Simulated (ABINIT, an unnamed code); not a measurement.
**BAs (F-43m): the gap against temperature**

Aim: how phonons shift the band gap of BAs (F-43m), at zero temperature and above.

Calculated with ABINIT 10.8.3; DFT LDA, scalar-relativistic, plane waves, PseudoDojo norm-conserving pseudopotentials.

Experimental background.

For BAs, zinc blende (CVT-grown single crystal, 100 K), “Thermal expansion coefficients of high thermal conducting BAs and BP materials” (2019, arxiv:1906.04101) gives, by single-crystal XRD (Mo K-alpha): lattice constant a (cubic a at 100 K) 4.7741 ± 0.0015 Å.

“Optical properties of cubic boron arsenide” (2019, arxiv:1911.04914) reports for BAs, zinc blende, by spectroscopic ellipsometry (CVT-grown opaque bulk crystals, 300 K): band gap (direct gap from square of absorption coefficient, average of two …) about 4.12 eV [Extrapolated from square of absorption coefficient from ellipsometry; average of two …].

Report form: the programs' logs are mostly left out.

## 1. The structure

The structure is cubic, space group F-43m (No. 216). The conventional cell has a = 4.732 Å, b = 4.732 Å, c = 4.732 Å, α = 90.00°, β = 90.00°, γ = 90.00°. Nearest to B lie 4 As at 2.05 Å. Nearest to As lie 4 B at 2.05 Å. Farther neighbours are not listed.

## 2. Relaxation

The harmonic expansion needs vanishing forces, and a free crystal bears no stress, so cell and atoms are brought to rest. Stress is more sensitive to the basis than forces are: the last 3 Ha under the cutoff are smoothed with ecutsm, and the cutoff is raised above that of the later runs.

The starting cell comes from a relaxation made beforehand in the unnamed code (LDA, PseudoDojo NC).

relax.abi reads:

```
# relaxation
ionmov 2
optcell 2
dilatmx 1.08
ntime 40
tolmxf 1.0d-05
tolvrs 1.0d-14
prtwf 0
prtden 0
chksymtnons 0

# basis, mesh and filling
ecut 42.0
ecutsm 3.0
ngkpt 8 8 8
nshiftk 1
shiftk 0.0 0.0 0.0
istwfk *1
occopt 1
nband 9
nstep 100
diemac 9.0
prtebands 0
prtgsr 0
useylm 1

# cell and atoms
acell 6.323088594 6.323088594 6.323088594
rprim 
    -0.7071067812 0.0 0.7071067812
    0.0 0.7071067812 0.7071067812
    -0.7071067812 0.7071067812 0.0
ntypat 2
znucl 5 33
natom 2
typat 1 2
xred 
    0.0 0.0 0.0
    0.25 0.25 0.25
pp_dirpath "./pseudo"
pseudos "B.upf, As.upf"
```

Launch:

```console
$ OMP_NUM_THREADS=1 mpirun -n 4 abinit relax.abi > relax.log
```

It took 16 s on 4 MPI ranks of Intel Xeon Platinum 8559C (Emerald Rapids), shared host; 63 s of CPU time.

Little changed from the start: no atom moved by 0.005 Å and no cell edge by 0.1 %.

Numbers from this step:

```yaml
volume_per_atom: 13.25 Å³
pressure: -1.35e-7 GPa
```

## 3. Self-consistent run for the response

The response is built on these wavefunctions, so the potential is converged far more tightly than an energy would need.

gs.abi reads:

```
# ground state
tolvrs 1.0d-16
prtden 1
prtwf 1
prtpot 1

# basis, mesh and filling
ecut 34.0
ngkpt 8 8 8
nshiftk 1
shiftk 0.0 0.0 0.0
istwfk *1
occopt 1
nband 9
nstep 100
diemac 9.0
prtebands 0
prtgsr 0
useylm 1

# cell and atoms
acell 6.323198609 6.323198609 6.323198609
rprim 
    -0.7071067812 0.0 0.7071067812
    0.0 0.7071067812 0.7071067812
    -0.7071067812 0.7071067812 0.0
ntypat 2
znucl 5 33
natom 2
typat 1 2
xred 
    0.0 0.0 0.0
    0.25 0.25 0.25
pp_dirpath "./pseudo"
pseudos "B.upf, As.upf"
```

Launch:

```console
$ OMP_NUM_THREADS=1 mpirun -n 4 abinit gs.abi > gs.log
```

It took 6.3 s on 4 MPI ranks; 24 s of CPU time.

This step gave:

- pressure: -17.95 GPa

The cell stands at -18 GPa: the relaxation ran with a smoothed and higher cutoff, and the difference is a stress of the finite basis. A stress of this size shows a cutoff too low for these files.

## 4. Empty bands

Empty bands on the ground state's density check that the gap assumed so far is there in this cell.

gap.abi reads:

```
# empty bands on the ground state's density
iscf -2
getden_filepath "gso_DEN"
tolwfr 1.0d-12
nbdbuf 2
prtwf 0

# basis, mesh and filling
ecut 34.0
ngkpt 8 8 8
nshiftk 1
shiftk 0.0 0.0 0.0
istwfk *1
occopt 1
nband 13
nstep 100
diemac 9.0
prtebands 0
prtgsr 0
useylm 1

# cell and atoms
acell 6.323198609 6.323198609 6.323198609
rprim 
    -0.7071067812 0.0 0.7071067812
    0.0 0.7071067812 0.7071067812
    -0.7071067812 0.7071067812 0.0
ntypat 2
znucl 5 33
natom 2
typat 1 2
xred 
    0.0 0.0 0.0
    0.25 0.25 0.25
pp_dirpath "./pseudo"
pseudos "B.upf, As.upf"
```

Launch:

```console
$ OMP_NUM_THREADS=1 mpirun -n 4 abinit gap.abi > gap.log
```

Elapsed: 4.7 s, on 4 MPI ranks.

Read from the output:

* gap on the k-mesh: 1.133 eV

In this cell the gap on the mesh is 1.1 eV, indirect (smallest direct 3.3 eV), so fixed occupations hold.

## 5. Linear response at Γ

The derivative of the wavefunctions by k comes first, since the response to a field is built on it; then the field and the displacements that symmetry doesn't supply are solved at q = 0.

It reads the wavefunctions written in step 3.

dfpt_gamma.abi reads:

```
ndtset 2

# common to the responses
getwfk_filepath "gso_WFK"
kptopt 2
nqpt 1
qpt 0.0 0.0 0.0
asr 0
chneut 0

# d/dk
rfelfd1 2
rfdir1 1 1 1
iscf1 -3
tolwfr1 1.0d-20

# displacements, field
rfphon2 1
rfatpol2 1 2
rfdir2 1 1 1
rfelfd2 3
getddk2 1
tolvrs2 1.0d-10
prtwf2 0
prtpot2 1

# basis, mesh and filling
ecut 34.0
ngkpt 8 8 8
nshiftk 1
shiftk 0.0 0.0 0.0
istwfk *1
occopt 1
nband 9
nstep 100
diemac 9.0
prtebands 0
prtgsr 0
useylm 1

# cell and atoms
acell 6.323198609 6.323198609 6.323198609
rprim 
    -0.7071067812 0.0 0.7071067812
    0.0 0.7071067812 0.7071067812
    -0.7071067812 0.7071067812 0.0
ntypat 2
znucl 5 33
natom 2
typat 1 2
xred 
    0.0 0.0 0.0
    0.25 0.25 0.25
pp_dirpath "./pseudo"
pseudos "B.upf, As.upf"
```

Launch:

```console
$ OMP_NUM_THREADS=1 mpirun -n 4 abinit dfpt_gamma.abi > dfpt_gamma.log
```

Wall time 2.6 min (4 MPI ranks); 10 min of CPU time.

Read from the output:

* miss of the charge sum rule: 0.08355 e
* largest acoustic frequency at the zone centre before the sum rule: 1.62 cm⁻¹
* highest optical zone-centre mode (no LO-TO term): 700.7 cm⁻¹
* lowest optical zone-centre mode: 700.7 cm⁻¹
* mean high-frequency dielectric constant: 9.995
* largest Born charge in size (third of the trace): 0.5709 e

Born charge (rows field, columns displacement), before the sum rule (e), principal values of the symmetric part by kind of site:

```csv
atom,atoms with these values,low,middle,high,mean
B1,1,-0.5709,-0.5709,-0.5709,-0.5709
As2,1,0.4874,0.4874,0.4874,0.4874
```

In full for As2:

```
0.4874 0.0000 0.0000
0.0000 0.4874 0.0000
0.0000 0.0000 0.4874
```

High-frequency dielectric tensor:

```
10.00  0.00  0.00
 0.00 10.00  0.00
 0.00  0.00 10.00
```

The acoustic modes at Γ come out as far as 1.6 cm⁻¹ from zero, where they should vanish, a small numerical error; the Born charges miss their sum rule by 0.084 e, too much: mesh or cutoff is short for the field response.

## 6. Phonons on a q mesh

Linear response treats each wavevector of the 4×4×4 mesh in the unit cell; the first-order potentials are kept for the electron-phonon matrix elements.

dfpt_q.abi reads:

```
ndtset 7

# wavevectors
qpt1 0.25 0.0 0.0
qpt2 0.5 0.0 0.0
qpt3 0.25 0.25 0.0
qpt4 0.5 0.25 0.0
qpt5 -0.25 0.25 0.0
qpt6 0.5 0.5 0.0
qpt7 -0.25 0.5 0.25

# displacements
getwfk_filepath "gso_WFK"
getwfq_filepath "gso_WFK"
kptopt 3
nqpt 1
rfphon 1
rfatpol 1 2
rfdir 1 1 1
tolvrs 1.0d-10
prtwf 0
prtpot 1

# basis, mesh and filling
ecut 34.0
ngkpt 8 8 8
nshiftk 1
shiftk 0.0 0.0 0.0
istwfk *1
occopt 1
nband 9
nstep 100
diemac 9.0
prtebands 0
prtgsr 0
useylm 1

# cell and atoms
acell 6.323198609 6.323198609 6.323198609
rprim 
    -0.7071067812 0.0 0.7071067812
    0.0 0.7071067812 0.7071067812
    -0.7071067812 0.7071067812 0.0
ntypat 2
znucl 5 33
natom 2
typat 1 2
xred 
    0.0 0.0 0.0
    0.25 0.25 0.25
pp_dirpath "./pseudo"
pseudos "B.upf, As.upf"
```

Launch:

```console
$ OMP_NUM_THREADS=1 mpirun -n 4 abinit dfpt_q.abi > dfpt_q.log
```

Run time: 24 min. Hardware: 4 MPI ranks; 1.6 h of CPU time.

Read from the output:

```yaml
lowest_mode_on_the_q_mesh_acoustic_ones_at_the_zone_centre_apart: 112.0 cm⁻¹
```

Frequencies (cm⁻¹) before the sum rule at the irreducible wavevectors but Γ, which is solved apart; negative means imaginary. Frequencies by wavevector:

```csv
q (fractions),star,mode 1,mode 2,mode 3,mode 4,mode 5,mode 6
0.25 0 0,8,112,112,222.8,684.5,684.5,709
0.5 0 0,4,138.8,138.8,312.7,677.8,677.8,712.9
0.25 0.25 0,6,151,151,230.8,663.6,663.6,722.4
0.5 0.25 0,24,176.2,225.8,284.3,644.2,653.2,720.5
-0.25 0.25 0,12,163,221.8,259,652,662.3,711.7
0.5 0.5 0,3,192.5,192.5,321.6,641.1,641.1,741.1
-0.25 0.5 0.25,6,225.4,258.3,266.9,630.6,642.2,717.8
```

## 7. Interpolated phonon bands

anaddb transforms the dynamical matrices to force constants, with the dipole-dipole part treated apart, and back along the path; points of the mesh come back as solved, but for the sum rule and, in polar crystals, the LO-TO term at Γ; the rest is interpolation.

anaddb.abi reads:

```
ddb_filepath "all_DDB"
output_file "anaddb.abo"
outdata_prefix "anaddb"
ifcflag 1
ngqpt 4 4 4
nqshft 1
q1shft 0.0 0.0 0.0
asr 1
chneut 1
dipdip 1
dipquad 0
quadquad 0
enunit 0
eivec 0
nph1l 62
qph1l 
    0.0 5.0d-06 5.0d-06 1.0
    0.0 0.05 0.05 1.0
    0.0 0.1 0.1 1.0
    0.0 0.15 0.15 1.0
    0.0 0.2 0.2 1.0
    0.0 0.25 0.25 1.0
    0.0 0.3 0.3 1.0
    0.0 0.35 0.35 1.0
    0.0 0.4 0.4 1.0
    0.0 0.45 0.45 1.0
    0.0 0.5 0.5 1.0
    0.0 0.5125 0.4875 1.0
    0.0 0.525 0.475 1.0
    0.0 0.5375 0.4625 1.0
    0.0 0.55 0.45 1.0
    0.0 0.5625 0.4375 1.0
    0.0 0.575 0.425 1.0
    0.0 0.5875 0.4125 1.0
    0.0 0.6 0.4 1.0
    0.0 0.6125 0.3875 1.0
    0.0 0.625 0.375 1.0
    -0.375 0.375 0.0 1.0
    -0.3375 0.3375 0.0 1.0
    -0.3 0.3 0.0 1.0
    -0.2625 0.2625 0.0 1.0
    -0.225 0.225 0.0 1.0
    -0.1875 0.1875 0.0 1.0
    -0.15 0.15 0.0 1.0
    -0.1125 0.1125 0.0 1.0
    -0.075 0.075 0.0 1.0
    -0.0375 0.0375 0.0 1.0
    0.0 5.0d-06 0.0 1.0
    0.0 0.05 0.0 1.0
    0.0 0.1 0.0 1.0
    0.0 0.15 0.0 1.0
    0.0 0.2 0.0 1.0
    0.0 0.25 0.0 1.0
    0.0 0.3 0.0 1.0
    0.0 0.35 0.0 1.0
    0.0 0.4 0.0 1.0
    0.0 0.45 0.0 1.0
    0.0 0.5 0.0 1.0
    -0.025 0.5 0.025 1.0
    -0.05 0.5 0.05 1.0
    -0.075 0.5 0.075 1.0
    -0.1 0.5 0.1 1.0
    -0.125 0.5 0.125 1.0
    -0.15 0.5 0.15 1.0
    -0.175 0.5 0.175 1.0
    -0.2 0.5 0.2 1.0
    -0.225 0.5 0.225 1.0
    -0.25 0.5 0.25 1.0
    -0.225 0.5 0.275 1.0
    -0.2 0.5 0.3 1.0
    -0.175 0.5 0.325 1.0
    -0.15 0.5 0.35 1.0
    -0.125 0.5 0.375 1.0
    -0.1 0.5 0.4 1.0
    -0.075 0.5 0.425 1.0
    -0.05 0.5 0.45 1.0
    -0.025 0.5 0.475 1.0
    0.0 0.5 0.5 1.0
```

mrgddb.in reads:

```
all_DDB
merged
8
dfpt_gammao_DS2_DDB
dfpt_qo_DS1_DDB
dfpt_qo_DS2_DDB
dfpt_qo_DS3_DDB
dfpt_qo_DS4_DDB
dfpt_qo_DS5_DDB
dfpt_qo_DS6_DDB
dfpt_qo_DS7_DDB
```

Launch:

```console
$ mrgddb < mrgddb.in > mrgddb.log
$ OMP_NUM_THREADS=1 anaddb anaddb.abi > anaddb.log
```

Run time: 0.85 s. Hardware: 1 thread.

Numbers from this step:

```yaml
lowest_frequency_on_the_path: 0 cm⁻¹
```

Anaddb, dipole-dipole term. Phonon branches along the path, in cm⁻¹:

```csv
point,branch 1,branch 2,branch 3,branch 4,branch 5,branch 6
Γ,0,0,0,701,701,705
halfway,151,151,231,664,664,722
X,192,192,322,641,641,741
halfway,193,212,313,637,642,736
U,191,247,290,630,646,726
jump to K,191,247,290,630,646,726
halfway,134,179,229,673,675,706
Γ,0,0,0,701,701,705
halfway,112,112,223,684,684,709
L,139,139,313,678,678,713
halfway,179,215,290,645,659,716
W,225,258,267,631,642,718
halfway,209,216,305,636,642,730
X,192,192,322,641,641,741
```

All branches are real along the path.

## 8. Density of states

Sums over the zone need many more wavevectors than were solved, so the interpolation is sampled on a dense mesh.

anaddb.abi reads:

```
ddb_filepath "all_DDB"
output_file "anaddb.abo"
outdata_prefix "anaddb"
ifcflag 1
ngqpt 4 4 4
nqshft 1
q1shft 0.0 0.0 0.0
asr 1
chneut 1
dipdip 1
dipquad 0
quadquad 0
prtdos 2
ng2qpt 16 16 16
dosdeltae 4.5563e-06
ntemper 11
temperinc 100.0
tempermin 0.0
```

Launch:

```console
$ OMP_NUM_THREADS=1 anaddb anaddb.abi > anaddb.log
```

Run time: 2.4 s. Hardware: 1 thread.

This step gave:

* share of modes beyond 3i cm⁻¹ on the dense interpolated mesh: 0
* zero-point energy per atom: 82.49 meV
* heat capacity at 300 K: 16.95 J/(mol atoms K)
* vibrational entropy at 300 K: 15.63 J/(mol atoms K)

The phonon density of states has structure finer than the step of the table below, so its rows give means over 20 cm⁻¹, whole bins alone (the curve runs from -30 to 770 cm⁻¹). Peaks (cm⁻¹: height): 195.0: 0.0270, 285.0: 0.0242, 645.0: 0.0517, 715.0: 0.0648.

Tetrahedra. Phonon density of states against wavenumber; means over each step:

wavenumber (cm⁻¹), phonon density of states (1/cm⁻¹/cell) and a bar:
```
        0     0.0000 
       20     0.0000 
       40     0.0003 
       60     0.0008 #
       80     0.0015 #
      100     0.0028 ##
      120     0.0051 ####
      140     0.0119 #########
      160     0.0167 #############
      180     0.0208 ################
      200     0.0217 ################
      220     0.0140 ###########
      240     0.0124 #########
      260     0.0089 #######
      280     0.0217 #################
      300     0.0102 ########
      320     0.0011 #
      340     0.0000 
      360     0.0000 
      380     0.0000 
      400     0.0000 
      420     0.0000 
      440     0.0000 
      460     0.0000 
      480     0.0000 
      500     0.0000 
      520     0.0000 
      540     0.0000 
      560     0.0000 
      580     0.0000 
      600     0.0000 
      620     0.0017 #
      640     0.0357 ###########################
      660     0.0386 #############################
      680     0.0218 #################
      700     0.0098 #######
      720     0.0394 ##############################
      740     0.0033 ##
```

Harmonic thermodynamic functions per atom, summed over the density of states scaled to three modes an atom; melting is ignored. Thermodynamic functions:

```csv
T (K),F_vib (meV/atom),S (J/mol-atom/K),C_V (J/mol-atom/K)
0,82.49,0,0
50,82.43,0.518,1.698
100,81.53,3.181,6.368
200,74.87,9.639,12.59
300,61.72,15.63,16.95
400,42.72,20.91,19.64
500,18.62,25.48,21.25
600,-9.89,29.45,22.25
700,-42.25,32.93,22.9
800,-78.01,36.02,23.35
900,-116.8,38.79,23.67
1000,-158.3,41.3,23.9
```

At 300 K the heat capacity has reached 68 % of the Dulong-Petit value.

## 9. Modes with the sum rule

anaddb reads the merged derivatives, imposes the acoustic sum rule and charge neutrality, and adds the LO-TO term along chosen directions.

anaddb.abi reads:

```
ddb_filepath "gamma_DDB"
output_file "anaddb.abo"
outdata_prefix "anaddb"
asr 1
chneut 1
enunit 2
eivec 1
nph1l 1
qph1l 0.0 0.0 0.0 1.0
dieflag 1
nph2l 3
qph2l 
    1.0 0.0 0.0 0.0
    0.0 0.0 1.0 0.0
    1.0 1.0 1.0 0.0
```

mrgddb.in reads:

```
gamma_DDB
merged
2
dfpt_gammao_DS2_DDB
gso_DDB
```

Launch:

```console
$ mrgddb < mrgddb.in > mrgddb.log
$ OMP_NUM_THREADS=1 anaddb anaddb.abi > anaddb.log
```

Run time: 0.64 s. Hardware: 1 thread.

This step gave:

```yaml
mean_static_dielectric_constant: 10.11
highest_mode_moved_by_the_lo_to_term: 704.7 cm⁻¹
```

No LO-TO term; unit eigenvectors of the mass-weighted matrix, from anaddb's displacements. Modes at Γ, with each element's share of the kinetic energy:

```csv
mode,frequency (cm⁻¹),symmetry,B %,As %
1,0.0,acoustic,13,87
2,0.0,acoustic,13,87
3,0.0,acoustic,13,87
4,700.7,T2,87,13
5,700.7,T2,87,13
6,700.7,T2,87,13
```

Displacements in mode 6 (700.7 cm⁻¹), the largest set to 1:
```
B1   1.00  0.00  0.00
As2 -0.14  0.00  0.00
```

Trace of the oscillator strength, degenerate modes summed. Infrared lines, with heights relative to the strongest:

```csv
position (cm⁻¹),lines merged,"IR intensity, relative"
701,3,100
```

Static dielectric tensor (ions relaxed, fixed cell):

```
10.11  0.00  0.00
 0.00 10.11  0.00
 0.00  0.00 10.11
```

Before neutrality was imposed the Born charges missed it by 0.084 e, so ε₀, the LO modes and the intensities above are not converged in mesh or cutoff.

## 10. Levels on a dense mesh

The self-energy needs states at k+q for every q of the fine mesh, and a few empty bands; the higher ones come from a Sternheimer equation.

nscf.abi reads:

```
# bands on a dense mesh
iscf -2
getden_filepath "gso_DEN"
tolwfr 1.0d-16
nbdbuf 2
prtwf 1

# basis, mesh and filling
ecut 34.0
ngkpt 12 12 12
nshiftk 1
shiftk 0.0 0.0 0.0
istwfk *1
occopt 1
nband 17
nstep 100
diemac 9.0
prtebands 0
prtgsr 0
useylm 1

# cell and atoms
acell 6.323198609 6.323198609 6.323198609
rprim 
    -0.7071067812 0.0 0.7071067812
    0.0 0.7071067812 0.7071067812
    -0.7071067812 0.7071067812 0.0
ntypat 2
znucl 5 33
natom 2
typat 1 2
xred 
    0.0 0.0 0.0
    0.25 0.25 0.25
pp_dirpath "./pseudo"
pseudos "B.upf, As.upf"
```

Launch:

```console
$ OMP_NUM_THREADS=1 mpirun -n 4 abinit nscf.abi > nscf.log
```

Elapsed: 12 s, on 4 MPI ranks; 48 s of CPU time.

## 11. Band edges against temperature

Fan and Debye-Waller terms are first summed on the solved q mesh alone.

zpr.abi reads:

```
# electron-phonon self-energy
optdriver 7
eph_task 4
getwfk_filepath "nscfo_WFK"
getddb_filepath "all_DDB"
getdvdb_filepath "all_DVDB"
getpot_filepath "gso_POT"
eph_stern 1
ddb_ngqpt 4 4 4
eph_ngqpt_fine 4 4 4
eph_intmeth 1
zcut 0.1 eV
tmesh 0.0 100.0 7
gw_qprange 0
symsigma 1
eph_np_pqbks 1 4 1 1 1
dipquad 0
quadquad 0
prtphdos 0
ph_nqpath 0

# basis, mesh and filling
ecut 34.0
ngkpt 12 12 12
nshiftk 1
shiftk 0.0 0.0 0.0
istwfk *1
occopt 1
nband 15
nstep 100
diemac 9.0
prtebands 0
prtgsr 0
useylm 1

# cell and atoms
acell 6.323198609 6.323198609 6.323198609
rprim 
    -0.7071067812 0.0 0.7071067812
    0.0 0.7071067812 0.7071067812
    -0.7071067812 0.7071067812 0.0
ntypat 2
znucl 5 33
natom 2
typat 1 2
xred 
    0.0 0.0 0.0
    0.25 0.25 0.25
pp_dirpath "./pseudo"
pseudos "B.upf, As.upf"
```

Launch:

```console
$ OMP_NUM_THREADS=1 mpirun -n 4 abinit zpr.abi > zpr.log
```

Wall time 4.4 s (4 MPI ranks).

Read from the output:

* Kohn-Sham gap on the mesh: 1.122 eV
* zero-point shift of the gap: -102 meV
* shift of the gap at 300 K: -116 meV

At zero temperature. Terms at the band edges:

```csv
edge,k (fractions),Kohn-Sham level (eV),Fan (meV),Debye-Waller (meV),sum (meV),Z
valence top,0 0 0,6.771,-958,1017,58,0.999
conduction bottom,0.41667 0.41667 0,7.893,-740,696,-44,0.972
```

(Part 1 of 2 ends here.)

[Host names and launcher messages were left out of these logs when they were recorded.]

[Logs are printed without paths, hosts, clocks, repeated set-up lines and the standing remarks that a program may print on its own settings, such as how far it seeks lower states.]

[Hosts, paths, dates, database ids (printed as entryN), source tags and the programs' standing remarks are cut or masked in the printed files.]
